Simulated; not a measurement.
# Magnetic state of MnFeGe from several starts

Aim: find out whether MnFeGe carries moments, and which collinear order costs least.

Calculated with an electronic-structure code; PBEsol; plane-wave spin-polarised DFT, collinear, default PAW files, self-consistent single point.

This is a report of a sequence of runs, with most program output left out.

## Step 1: The structure

Symmetry: P6_3/mmc, No. 194, hexagonal system. The conventional cell has a = 4.101 Å, b = 4.101 Å, c = 5.047 Å, α = 90.00°, β = 90.00°, γ = 120.00°. Mn has 2 Mn at 2.52 Å and 6 Ge at 2.68 Å and 6 Fe at 2.68 Å nearest. Fe has 5 Ge at 2.37 to 2.52 Å and 6 Mn at 2.68 Å nearest. Ge has 5 Fe at 2.37 to 2.52 Å and 6 Mn at 2.68 Å nearest. Farther neighbours are not listed.

## Step 2: Run 1 (ferro ++++)

A self-consistent run from these starting moments shows which magnetic state they lead to.

All moments start parallel, the simplest order.

Input file input.yaml:

```yaml
crystal:
  lattice:
    - [4.1007940954, 0.0, 0.0]
    - [-2.0503970477, 3.5513918623, 0.0]
    - [0.0, 0.0, 5.046899]
  atoms:
    - { symbol: Mn, position: [0.0, 0.0, 0.0], spin: 3.5 }
    - { symbol: Mn, position: [0.0, 0.0, 0.5], spin: 3.5 }
    - { symbol: Fe, position: [0.33333333, 0.66666667, 0.75], spin: 2.8 }
    - { symbol: Fe, position: [0.66666667, 0.33333333, 0.25], spin: 2.8 }
    - { symbol: Ge, position: [0.33333333, 0.66666667, 0.25] }
    - { symbol: Ge, position: [0.66666667, 0.33333333, 0.75] }
magnetization:
  spin_polarized: true
kpoints:
  mp_grid: { grid: [10, 10, 8] }
hamiltonian:
  xc: pbesol
scf:
  occupations: { method: fermi_dirac, width: 0.1 }
  lower_state_search: "off"
checkpoint:
  write: ground.run
  compress: false
  write_wavefunctions: false
  write_every: 100000
```

The run is started by

```sh
$ dft run input.yaml --threads 4 --pin off --max-ram 8192MiB --backend cpu --events-out ev --progress --plain --runs-dir out
```

The job ended after 19 s (4 threads of Arm Neoverse V2, shared host; peak memory 0.73 GiB).

Site moment by atom:

| atom | site moment (μB) |
| --- | --- |
| Mn1 | 2.34 |
| Mn2 | 2.34 |
| Fe3 | 0.53 |
| Fe4 | 0.53 |
| Ge5 | -0.05 |
| Ge6 | -0.05 |

The run ends ferromagnetic, with moments up to 2.34 μB.

## Step 3: Run 2 (antiferro +−+−)

Opposed moments come next; the k mesh has the same density, so that energies compare.

input.yaml, the sections that differ from step 2:

```yaml
crystal:
  lattice:
    - [4.1007940954, 0.0, 0.0]
    - [-2.0503970477, 3.5513918623, 0.0]
    - [0.0, 0.0, 5.046899]
  atoms:
    - { symbol: Mn, position: [0.0, 0.0, 0.0], spin: 3.5 }
    - { symbol: Mn, position: [0.0, 0.0, 0.5], spin: -3.5 }
    - { symbol: Fe, position: [0.33333333, 0.66666667, 0.75], spin: 2.8 }
    - { symbol: Fe, position: [0.66666667, 0.33333333, 0.25], spin: -2.8 }
    - { symbol: Ge, position: [0.33333333, 0.66666667, 0.25] }
    - { symbol: Ge, position: [0.66666667, 0.33333333, 0.75] }
# magnetization, kpoints, hamiltonian, scf, checkpoint: as in step 2
```

Run time: 54 s. Hardware: 4 threads; peak memory 0.87 GiB; 3.5 min of CPU time.

Site moment by atom:

| atom | site moment (μB) |
| --- | --- |
| Mn1 | 2.64 |
| Mn2 | -2.64 |
| Fe3 | 0.00 |
| Fe4 | 0.00 |
| Ge5 | 0.00 |
| Ge6 | 0.00 |

The run ends antiferromagnetic, with moments up to 2.64 μB; some typed moments fell under 0.15 μB, 7.93 meV an atom above the first run in free energy.

## Step 4: Start 3: antiferro q=(0,1/2,0) +−−++−+−

Wavevectors q are in fractions of the reciprocal vectors of the first cell as typed.

This order needs a doubled cell of 12 atoms.

input.yaml, the sections that differ from step 3:

```yaml
crystal:
  lattice:
    - [4.1007940954, 0.0, 0.0]
    - [-4.1007940954, 7.1027837246, 0.0]
    - [0.0, 0.0, 5.046899]
  atoms:
    - { symbol: Mn, position: [0.0, 0.0, 0.0], spin: 3.5 }
    - { symbol: Mn, position: [0.0, 0.5, 0.0], spin: -3.5 }
    - { symbol: Mn, position: [0.0, 0.0, 0.5], spin: -3.5 }
    - { symbol: Mn, position: [0.0, 0.5, 0.5], spin: 3.5 }
    - { symbol: Fe, position: [0.33333333, 0.333333335, 0.75], spin: 2.8 }
    - { symbol: Fe, position: [0.33333333, 0.833333335, 0.75], spin: -2.8 }
    - { symbol: Fe, position: [0.66666667, 0.166666665, 0.25], spin: 2.8 }
    - { symbol: Fe, position: [0.66666667, 0.666666665, 0.25], spin: -2.8 }
    - { symbol: Ge, position: [0.33333333, 0.333333335, 0.25] }
    - { symbol: Ge, position: [0.33333333, 0.833333335, 0.25] }
    - { symbol: Ge, position: [0.66666667, 0.166666665, 0.75] }
    - { symbol: Ge, position: [0.66666667, 0.666666665, 0.75] }
kpoints:
  mp_grid: { grid: [10, 5, 8] }
# magnetization, hamiltonian, scf, checkpoint: as in step 3
```

The job ended after 100 s (4 threads; peak memory 2 GiB; 6.6 min of CPU time).

Site moment by atom:

| atom | site moment (μB) |
| --- | --- |
| Mn1 | 2.58 |
| Mn2 | -2.58 |
| Mn3 | -2.58 |
| Mn4 | 2.58 |
| Fe5 | 0.00 |
| Fe6 | 0.00 |
| Fe7 | 0.00 |
| Fe8 | 0.00 |
| Ge9 | 0.00 |
| Ge10 | 0.00 |
| Ge11 | 0.00 |
| Ge12 | 0.00 |

The run ends antiferromagnetic, with moments up to 2.58 μB; some typed moments fell under 0.15 μB, 7.95 meV an atom above the first run in free energy.

## Step 5: Order 4, typed as antiferro q=(0,1/2,0) +−−++−−+

The density is converged from the given moments; the state reached depends on that start.

This order needs a doubled cell of 12 atoms.

Changes to input.yaml since step 4:

```diff
@@ -12,4 +12,4 @@
     - { symbol: Fe, position: [0.33333333, 0.833333335, 0.75], spin: -2.8 }
-    - { symbol: Fe, position: [0.66666667, 0.166666665, 0.25], spin: 2.8 }
-    - { symbol: Fe, position: [0.66666667, 0.666666665, 0.25], spin: -2.8 }
+    - { symbol: Fe, position: [0.66666667, 0.166666665, 0.25], spin: -2.8 }
+    - { symbol: Fe, position: [0.66666667, 0.666666665, 0.25], spin: 2.8 }
     - { symbol: Ge, position: [0.33333333, 0.333333335, 0.25] }
```

Run time: 70 s. Hardware: 4 threads; peak memory 2.6 GiB.

The run ends antiferromagnetic, with moments up to 2.58 μB; some typed moments fell under 0.15 μB, 7.95 meV an atom above the first run in free energy.

## Step 6: Run 5 (antiferro q=(0,0,1/2) +−+−+−+−)

This order needs a doubled cell of 12 atoms.

This run holds the same structure in another cell (b 8.202 → 4.101 Å, c 5.047 → 10.094 Å).

input.yaml, the sections that differ from step 5:

```yaml
crystal:
  lattice:
    - [4.1007940954, 0.0, 0.0]
    - [-2.0503970477, 3.5513918623, 0.0]
    - [0.0, 0.0, 10.093798]
  atoms:
    - { symbol: Mn, position: [0.0, 0.0, 0.0], spin: 3.5 }
    - { symbol: Mn, position: [0.0, 0.0, 0.5], spin: -3.5 }
    - { symbol: Mn, position: [0.0, 0.0, 0.25], spin: 3.5 }
    - { symbol: Mn, position: [0.0, 0.0, 0.75], spin: -3.5 }
    - { symbol: Fe, position: [0.33333333, 0.66666667, 0.375], spin: 2.8 }
    - { symbol: Fe, position: [0.33333333, 0.66666667, 0.875], spin: -2.8 }
    - { symbol: Fe, position: [0.66666667, 0.33333333, 0.125], spin: 2.8 }
    - { symbol: Fe, position: [0.66666667, 0.33333333, 0.625], spin: -2.8 }
    - { symbol: Ge, position: [0.33333333, 0.66666667, 0.125] }
    - { symbol: Ge, position: [0.33333333, 0.66666667, 0.625] }
    - { symbol: Ge, position: [0.66666667, 0.33333333, 0.375] }
    - { symbol: Ge, position: [0.66666667, 0.33333333, 0.875] }
kpoints:
  mp_grid: { grid: [10, 10, 4] }
# magnetization, hamiltonian, scf, checkpoint: as in step 5
```

The job ended after 78 s (4 threads; peak memory 1.4 GiB; 5.1 min of CPU time).

The run ends antiferromagnetic, with moments up to 2.62 μB; some typed moments turned over, 0.873 meV an atom above the first run in free energy.

## Step 7: Run 6 (antiferro q=(0,0,1/2) +−+−+−−+)

This order needs a doubled cell of 12 atoms.

Changes to input.yaml since step 6:

```diff
@@ -12,4 +12,4 @@
     - { symbol: Fe, position: [0.33333333, 0.66666667, 0.875], spin: -2.8 }
-    - { symbol: Fe, position: [0.66666667, 0.33333333, 0.125], spin: 2.8 }
-    - { symbol: Fe, position: [0.66666667, 0.33333333, 0.625], spin: -2.8 }
+    - { symbol: Fe, position: [0.66666667, 0.33333333, 0.125], spin: -2.8 }
+    - { symbol: Fe, position: [0.66666667, 0.33333333, 0.625], spin: 2.8 }
     - { symbol: Ge, position: [0.33333333, 0.66666667, 0.125] }
```

The job ended after 76 s (4 threads; peak memory 1.4 GiB; 5 min of CPU time).

The run ends antiferromagnetic, with moments up to 2.62 μB; some typed moments fell under 0.15 μB, 0.873 meV an atom above the first run in free energy.

## Step 8: The states side by side

Lowest of the starts tried; no proof of the ground state; «order kept» is no where a typed moment turned over or fell under 0.15 μB. Ranking, by row:

| typed order | final state | order kept | energy over the lowest (meV an atom) | energy (meV a magnetic atom) | largest moment (μB) | net moment (μB a cell) | atoms |
| --- | --- | --- | --- | --- | --- | --- | --- |
| ferro ++++ | ferromagnetic | yes | 0 | 0 | 2.336 | 5.769 | 6 |
| antiferro q=(0,0,1/2) +-+-+--+ | antiferromagnetic | no | 0.873 | 1.31 | 2.617 | 0 | 12 |
| antiferro q=(0,0,1/2) +-+-+-+- | antiferromagnetic | no | 0.873 | 1.31 | 2.617 | 0 | 12 |
| antiferro +-+- | antiferromagnetic | no | 7.935 | 11.9 | 2.636 | 0 | 6 |
| antiferro q=(0,1/2,0) +--++-+- | antiferromagnetic | no | 7.949 | 11.92 | 2.584 | 0 | 12 |
| antiferro q=(0,1/2,0) +--++--+ | antiferromagnetic | no | 7.949 | 11.92 | 2.585 | 0 | 12 |

## Step 9: What came out

```
lowest state found                : ferromagnetic (typed ferro ++++)
largest site moment in that state : 2.34 μB
net moment a cell in that state   : 5.77 μB
next state                        : antiferromagnetic, 1.31 meV a magnetic atom higher
```

Of the runs that finished, the ferromagnetic state from the start «ferro ++++» lies lowest, with moments up to 2.34 μB, 1.3 meV a magnetic atom below the next, an antiferromagnetic state. The two lowest states lie so close that the mesh, the functional or spin–orbit coupling could swap them. 5 of 6 starts lost or turned typed moments, so their energies belong to the state reached, not the one typed. A coupling run on the lowest state with moments reads a negative rotation (-222 meV a cell at q = (0.00, 0.00, 0.25) of its cell, a point of a coarse mesh), so another order, collinear or not, may lie lower; for orders in the ranking the self-consistent energies outweigh this reading. These are free energies at a smearing of 0.1 eV.

Caveats: Only free energies at a smearing of 0.1 eV are compared; with states at the Fermi level the differences shift at zero width. Only the starts of this study were tried; further patterns, canted and longer-period orders are not in the ranking. The cell is a computed entry of a database, at its computed volume; whether it is the phase that this substance takes at low temperature was not checked, so the results belong to this structure alone. The program's own search for lower states was off in the run that this rests on.

[Logs and program files are shortened in this print: banners, set-up blocks, solver, clock and traceback lines can be left out without a mark of their own.]

[Logs are printed without paths, hosts, clocks, repeated set-up lines and the standing remarks that a program may print on its own settings, such as how far it seeks lower states.]

[Hosts, paths, dates, database ids (printed as entryN), source tags and the programs' standing remarks are cut or masked in the printed files.]

[Where a cell is said to come from a database of computed structures, the database is the Materials Project.]
